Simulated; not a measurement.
# GaBO3 (R-3c): Ga_B, q = 0, part 2 of 2

Aim: the structure, spin and electronic states of Ga_B in GaBO3 (R-3c) with charge 0. The model is a cell of 80 host atoms with 1 B taken out and 1 Ga put in.

Plane-wave PAW DFT, PBEsol; relaxation and single points of a defect supercell.

So far: The structure; Relaxation, PBEsol.

## Step 3: Single point

Level of this step: plane-wave PAW DFT, PBEsol; single point of a neutral defect supercell on the structure relaxed with PBEsol.

The relaxed structure is kept and the sampling changed to a 2×2×2 shifted mesh. This run also reports how far each state near the gap is spread.

The sampling is now a 2×2×2 shifted mesh.

q0.point/input.yaml

```yaml
crystal:
  checkpoint: "../q0.relax.run"
  host: checkpoint
basis:
  ecutwfc: 420
  xc_grid: 2
hamiltonian:
  xc: pbesol
kpoints:
  mp_grid: { grid: [2, 2, 2], shift: [0.5, 0.5, 0.5] }
scf:
  occupations: { method: fermi_dirac, width: 0.01 }
  max_iter: 100
output:
  forces: true
  eigenvalues: true
  charged_corrections:
    epsilon: [3.9, 3.9, 3.48]
    static_epsilon: [10.39, 10.39, 11.08]
    defect_position: [0.625, 0.625, 0.125]
  eigenstates: { localisation: true }
  populations: true
  band_densities: [{ bands: [v1, v1] }, { bands: [c1, c1] }]
  write_density: true
  write_potential: true
  volumetric_format: npy
  elf: true
checkpoint:
  read: "../q0.relax.run"
  write: "../q0.point.run"
  compress: false
  write_wavefunctions: false
  write_every: 100000
```

On the command line:

```sh
> dft run input.yaml --threads 4 --pin off --max-ram 7536MiB --backend cpu --events-out ev --progress --plain --runs-dir out
```

Numbers of over 12 decimals in the logs are rounded to 6 here.

The program printed:

```text
[...]
Warning: at least one further symmetry operation maps every atom of the structure, as the run holds it, onto an atom to within 2.80e-5 (fractional), and is not used: no operation is sought that the atoms, as the run holds them, miss by more than 2.00e-5, [...]
crystal.checkpoint: the structure is that of <dir>, a `relax` run, at its step 8: its result, under pbesol at a charge of 0 e; 80 atoms read, 0 with a starting moment; crystal.structure_sha256 for this input is
[...]
Crystal: 80 atoms, lattice volume = 688.139 Å³
Basis set: ecut = 420 eV, 13447 PW (Γ), exchange–correlation on 150×150×150 points (8 copies of the dense FFT grid, shifted against one another)
Bands: 357, of which v1, the nominal top of the filled ones, is band 277 counted from 1 (276 counted from 0)
Symmetry: 1 space group operations
[...]
k-points: 4 of 8 (time reversal used)
[...]
Stability of the state it starts from, as read at its close in the unpolarized treatment: not read negative (Ritz values of 1 − χ₀K, real part plus size of imaginary part, from 1.1 to 1.4, by its mixing steps under no symmetry)
[...]
iter 1 solved again at ethr=1.08e-6 eV; its pass at ethr=3.10e-3 eV (dr2=6.00e-3 eV) is discarded
[...]
SCF iter   6: F=-92894.966471 eV  HF=-92894.966471 eV  |F-HF|=2.40e-8  |Δ(HF+E_count)|=   5.22e-7  Δρ=3.40e-6  dr2=7.20e-8  ethr=1.81e-11  ⟨swp⟩=8.0  Hψ=9065  notcnv=0
SCF 1 converged in 6 iterations: F = -92894.966471 eV  dr2 = 7.20e-8
[...]
SCF converged after 6 iterations
Free energy (F): -92894.966471 eV
[...]
Internal energy: -92894.966471 eV  (E = F + TS)
E sigma→0 (E₀):  -92894.966471 eV
Fermi energy:    10.060099 eV
[...]
--- Forces (eV/Å), atoms counted from 1 ---
  atom   1  Ga    -0.00253257     0.00283769     0.00179196
  atom   2  Ga    -0.00240051     0.00308436     0.00280904
  [... 22 atoms left out ...]
  atom  25  O      0.03273008    -0.01168867    -0.00356782
  [... 2 atoms left out ...]
  atom  28  O      0.01675136    -0.03459540    -0.00466740
  [... 17 atoms left out ...]
  atom  46  O     -0.00567282     0.03413264    -0.00357871
  [... 2 atoms left out ...]
  atom  49  O      0.02161070     0.03180664    -0.00433293
  [... 13 atoms left out ...]
  atom  63  Ga    -0.00075056    -0.00006168    -0.01634860
  [... 4 atoms left out ...]
  atom  68  O      0.03765368    -0.04028559     0.01749240
  atom  69  O      0.01583111     0.05270767     0.01785658
  atom  70  O     -0.05385013    -0.01244405     0.01741778
  [... 6 atoms left out ...]
  atom  77  O     -0.02623048    -0.02238262    -0.00311336
  [... 2 atoms left out ...]
  atom  80  O     -0.03849365     0.00248738    -0.00480278
  max |Σ_I F_I| component: 3.71e-5 eV/Å
--- Band table (eV) ---
[...]
[... further k-points left out ...]
--- Löwdin populations: 80 sites ---
  site symbol       q [e]
     0     Ga     11.9708
     1     Ga     11.9708
  [... 22 atoms left out ...]
    24      O      6.6494
  [... 2 atoms left out ...]
    27      O      6.4820
  [... 17 atoms left out ...]
    45      O      6.6494
  [... 2 atoms left out ...]
    48      O      6.4820
  [... 13 atoms left out ...]
    62     Ga     12.0085
  [... 4 atoms left out ...]
    67      O      6.4886
    68      O      6.4886
    69      O      6.4886
  [... 6 atoms left out ...]
    76      O      6.6494
  [... 2 atoms left out ...]
    79      O      6.4820
  spilling = 0.004399 (of n_electrons = 554.000000)
--- Band densities, each state counted as filled ---
  window                                       electrons  max residual (eV)  cut levels
  bands: [v1, v1]                               2.000000            8.1e-10           0
  bands: [c1, c1]                               2.000000             5.4e-5           0
```

Wall time 73 s (4 threads of Arm Neoverse V2, shared host); peak memory 4.5 GiB; 4.8 min of CPU time.

Under PBEsol at a 2×2×2 shifted mesh the largest force component on this structure is 0.05 eV/Å.

From eigenstates.tsv, first k-point; energies on the run's zero. The participation number counts the atoms that a state is spread over, of 80; bands count from 0.

| spin | band | energy (eV) | occupation | participation | largest share on | share |
| --- | --- | --- | --- | --- | --- | --- |
| both | 271 | 7.675 | 2.00 | 22.9 | O30 | 0.09 |
| both | 272 | 7.718 | 2.00 | 35.3 | O75 | 0.06 |
| both | 273 | 7.718 | 2.00 | 27.8 | O45 | 0.08 |
| both | 274 | 8.052 | 2.00 | 8.2 | O77 | 0.20 |
| both | 275 | 8.068 | 2.00 | 10.3 | O25 | 0.17 |
| both | 276 | 8.072 | 2.00 | 9.5 | O25 | 0.18 |
| both | 277 | 12.036 | 0.00 | 66.2 | Ga61 | 0.03 |
| both | 278 | 12.540 | 0.00 | 62.5 | Ga61 | 0.04 |
| both | 279 | 13.449 | 0.00 | 30.3 | Ga61 | 0.11 |
| both | 280 | 13.616 | 0.00 | 61.2 | Ga32 | 0.03 |
| both | 281 | 13.627 | 0.00 | 57.8 | Ga1 | 0.03 |

Under PBEsol at the first k-point of a 2×2×2 shifted mesh, the highest filled state is spread over 10 of 80 atoms, and the lowest empty one, 3.96 eV above it, is spread over 66 of 80 atoms.

Löwdin populations of the atoms near the centre, and their excess over far atoms of the same element, which can also hold differences between inequivalent host sites (the log counts sites from 0):

| atom | distance from the centre (Å) | electrons | excess |
| --- | --- | --- | --- |
| Ga63 | 0.72 | 12.009 | 0.038 |
| O46 | 1.65 | 6.649 | 0.163 |
| O25 | 1.65 | 6.649 | 0.163 |
| O77 | 1.66 | 6.649 | 0.163 |
| O70 | 2.74 | 6.489 | 0.002 |
| O68 | 2.75 | 6.489 | 0.002 |
| O69 | 2.75 | 6.489 | 0.002 |
| O28 | 2.86 | 6.482 | -0.004 |

Smooth density of the highest filled band in the ac plane at fractional y = 0.625, through the centre, with atoms of B and O and Ga within 0.45 Å of it.

Values in Å⁻³, 13 rows by 16 columns, each cell a mean:
```
0.00 0.00 0.00 0.00 0.00 0.00 0.00 0.00 0.00 0.00 0.00 0.02 0.15 0.21 0.03 0.00
0.00 0.00 0.00 0.00 0.00 0.00 0.00 0.00 0.00 0.00 0.00 0.00 0.00 0.07 0.05 0.01
0.00 0.00 0.00 0.00 0.00 0.00 0.00 0.00 0.00 0.00 0.00 0.00 0.00 0.00 0.00 0.00
0.00 0.00 0.00 0.00 0.00 0.00 0.00 0.00 0.00 0.00 0.00 0.00 0.00 0.00 0.00 0.00
0.00 0.00 0.00 0.00 0.00 0.00 0.00 0.00 0.00 0.00 0.00 0.00 0.00 0.00 0.00 0.00
0.00 0.00 0.00 0.01 0.00 0.00 0.00 0.00 0.00 0.00 0.00 0.00 0.00 0.00 0.00 0.00
0.00 0.00 0.00 0.01 0.02 0.01 0.00 0.00 0.00 0.00 0.00 0.00 0.00 0.00 0.00 0.00
0.00 0.00 0.00 0.00 0.01 0.02 0.00 0.00 0.00 0.00 0.00 0.00 0.00 0.00 0.00 0.00
0.00 0.00 0.00 0.00 0.00 0.00 0.00 0.00 0.00 0.00 0.00 0.00 0.00 0.00 0.00 0.00
0.00 0.00 0.00 0.00 0.00 0.00 0.00 0.00 0.00 0.00 0.00 0.00 0.00 0.00 0.00 0.00
0.00 0.00 0.00 0.00 0.00 0.00 0.00 0.00 0.00 0.00 0.02 0.00 0.00 0.00 0.00 0.00
0.00 0.00 0.00 0.00 0.00 0.00 0.00 0.00 0.00 0.00 0.01 0.01 0.00 0.00 0.00 0.00
0.00 0.00 0.00 0.00 0.00 0.00 0.00 0.00 0.00 0.00 0.00 0.03 0.03 0.01 0.00 0.00
```
Columns run along a (10.8 Å), rows up along c (10.8 Å). Atoms in or near the plane, at fractional coordinates: B at (0.13, 0.12), O at (0.28, 0.47), B at (0.13, 0.62), O at (0.28, 0.97), Ga at (0.65, 0.15), O at (0.78, 0.47), B at (0.63, 0.63), O at (0.81, 0.95).

Smooth density of the lowest empty band in the ac plane at fractional y = 0.625, through the centre, with atoms of B and O and Ga within 0.45 Å of it.

Values in units of 1e-2 Å⁻³, 13 rows by 16 columns, each cell a mean:
```
 0.1  0.1  0.1  0.1  1.7  1.2  0.3  0.4  0.1  0.0  0.1  0.2  1.5  2.3  0.3  0.5
 0.2  0.1  0.0  0.3  0.3  0.3  0.1  0.3  0.2  0.1  0.1  0.4  0.4  0.6  0.2  0.2
 0.1  0.1  0.0  0.1  0.5  0.5  0.2  0.1  0.1  0.1  0.0  0.2  0.6  0.6  0.2  0.0
 0.1  0.1  0.1  0.1  0.1  0.2  0.2  0.1  0.1  0.2  0.2  0.1  0.1  0.2  0.3  0.1
 0.1  0.2  0.2  0.2  0.1  0.1  0.1  0.1  0.2  0.3  0.6  0.4  0.1  0.1  0.1  0.1
 0.1  0.3  0.3  0.2  0.1  0.2  0.3  0.1  0.1  0.3  0.3  0.3  0.2  0.2  0.2  0.1
 0.1  0.1  0.2  0.2  1.3  0.8  0.8  0.7  0.1  0.1  0.2  0.3  2.3  0.7  0.6  0.5
 0.2  0.1  0.1  0.2  1.0  2.1  0.3  0.8  0.3  0.2  0.2  0.5  2.0  2.0  0.2  0.6
 0.3  0.1  0.0  0.3  0.5  0.3  0.1  0.3  0.5  0.2  0.1  0.7  1.5  0.8  0.2  0.2
 0.1  0.2  0.1  0.1  0.2  0.4  0.3  0.2  0.3  0.6  0.5  0.3  0.6  1.1  0.8  0.2
 0.1  0.3  0.5  0.2  0.0  0.1  0.1  0.2  0.2  0.3 -0.1  0.5  0.2  0.4  0.3  0.3
 0.2  0.3  0.4  0.3  0.1  0.1  0.0  0.1  0.1  0.2  0.2  0.3  0.5  0.2  0.1  0.1
 0.1  0.1  0.2  0.3  0.4  0.2  0.3  0.2  0.0  0.1  0.1  0.1  0.5  0.3  0.4  0.2
```
Columns run along a (10.8 Å), rows up along c (10.8 Å). Atoms in or near the plane, at fractional coordinates: B at (0.13, 0.12), O at (0.28, 0.47), B at (0.13, 0.62), O at (0.28, 0.97), Ga at (0.65, 0.15), O at (0.78, 0.47), B at (0.63, 0.63), O at (0.81, 0.95).

Valence density in the ac plane at fractional y = 0.625, through the centre, with atoms of B and O and Ga within 0.45 Å of it. It is the smooth field of the valence electrons, not physical close to the nuclei.

Ten steps, logarithmic in the rise over the least value, from '_' (0 e/Å³) to '@' (18 e/Å³), each cell a mean:
```
::::....__..==**####++::..::::::::..______::++####++--....::
------::..__..==****++--....::------::____..--**####++::::::
::------....__..--====::......::----::..____..--++**++--....
....::::................______....::::........::::----::..__
______....__....::::..______________....__....::::......____
......________..::::::..______......________..::::::..______
..::::..______..::----::..__....::::..______..::----::..__..
..::--::::..____..------..____..::--::::..____..------..____
__::::::::::..____..::::::..__..::::::::::..____..::::::..__
____..::::----..____......________..::::----::____........__
______..::==++==--..________________..::==++++--..____....__
....____..--++****++::..........______..--++##**++::........
::::..____..==**####++::....::::::..____..==**####==::..::::
------::..__..==**##**--....::------..____..==****++--....::
::----::..____..--====--......::----::..____..::==--::......
....::::....__....::::....____....::::::........::......____
______....__....::::..__________..............::::....______
......________..::::::..______....::::::....::::::::..______
..::::..______..::----::..______..--++**==::::------::..__..
..::--::::..____..------..______..::##@@@@++::::------..____
__::::::::::..____..::::::..______..==%%@@##--..::::::..____
____..::::----::..__........________..--++++==::........____
______..::==++==--..____....__________..::------....________
....____..--++##**==::..........________..--++++==::........
```
Columns run along a (10.8 Å), rows up along c (10.8 Å). Atoms in or near the plane, at fractional coordinates: B at (0.13, 0.12), O at (0.28, 0.47), B at (0.13, 0.62), O at (0.28, 0.97), Ga at (0.65, 0.15), O at (0.78, 0.47), B at (0.63, 0.63), O at (0.81, 0.95).

From the caveats of place-levels on the PBEsol run of this state at a 2×2×2 shifted mesh, each cut to its opening words:

- charge 0: its alignment with the host at atomic sites is doubtful: the mean over the far sites moves by +0.0940 eV from their farther parts to their nearer, more than [...]
- charge 0: the far atoms show a dipole or second moment of the defect's charge, for which the correction takes or leaves out 0.082 eV: further moments aren't read, and [...]
- charge 0: its displacements don't fall off away from the defect: farther atoms stand 0.024 Å off the host's places

## Step 4: Outcome

* charge: 0
* total moment: none, the run has no spin polarisation
* energy gained in the first finished relaxation of this state as set up: 17.54 eV, from the randomly displaced start
* largest displacement from the ideal sites: 0.72 Å
* neighbours of Ga63: O 1.80, O 1.80, O 1.80, O 2.19, O 2.19, O 2.19 Å
* move of Ga63 off its site: 0.72 Å
* highest filled state at the first k-point: spread over 10 of 80 atoms
* lowest empty state at the first k-point: 3.96 eV above it, spread over 66 of 80 atoms

In words: At charge 0 the cell relaxes by 17.54 eV from its start (a figure that depends in part on that start) in its first finished relaxation; after the last one (PBEsol) atoms stand up to 0.72 Å from the ideal sites; at the first k-point the highest filled state is spread over 10 of 80 atoms and the lowest empty one lies 3.96 eV above it. place-levels (PBEsol) holds charge 0 at 0 μB, and puts (+1/0) at 0.07 eV and (0/−1) at 4.17 eV (with band filling) above the valence top, with a gap of 4.17 eV. The energy fell by 17.542 eV from the randomly displaced start; against the sites as typed, Ga63 ends farthest off, by 0.72 Å, once the mean shift is taken out. Ga63 ends 0.72 Å from where it was put, so the defect's name tells the start alone. Keep in mind: PBEsol makes the gap too small and tends to spread out bound carriers.

[Logs are printed without paths, hosts, clocks, repeated set-up lines and the standing remarks that a program may print on its own settings, such as how far it seeks lower states.]

[Hosts, paths, dates, database ids (printed as entryN), source tags and the programs' standing remarks are cut or masked in the printed files.]

[A defect's name tells the site on which it was built; relaxed atoms can leave that site.]

[For some hosts the program warned that the k-mesh of the response run may be too coarse for force constants and the static dielectric constant; such warnings are not shown here.]
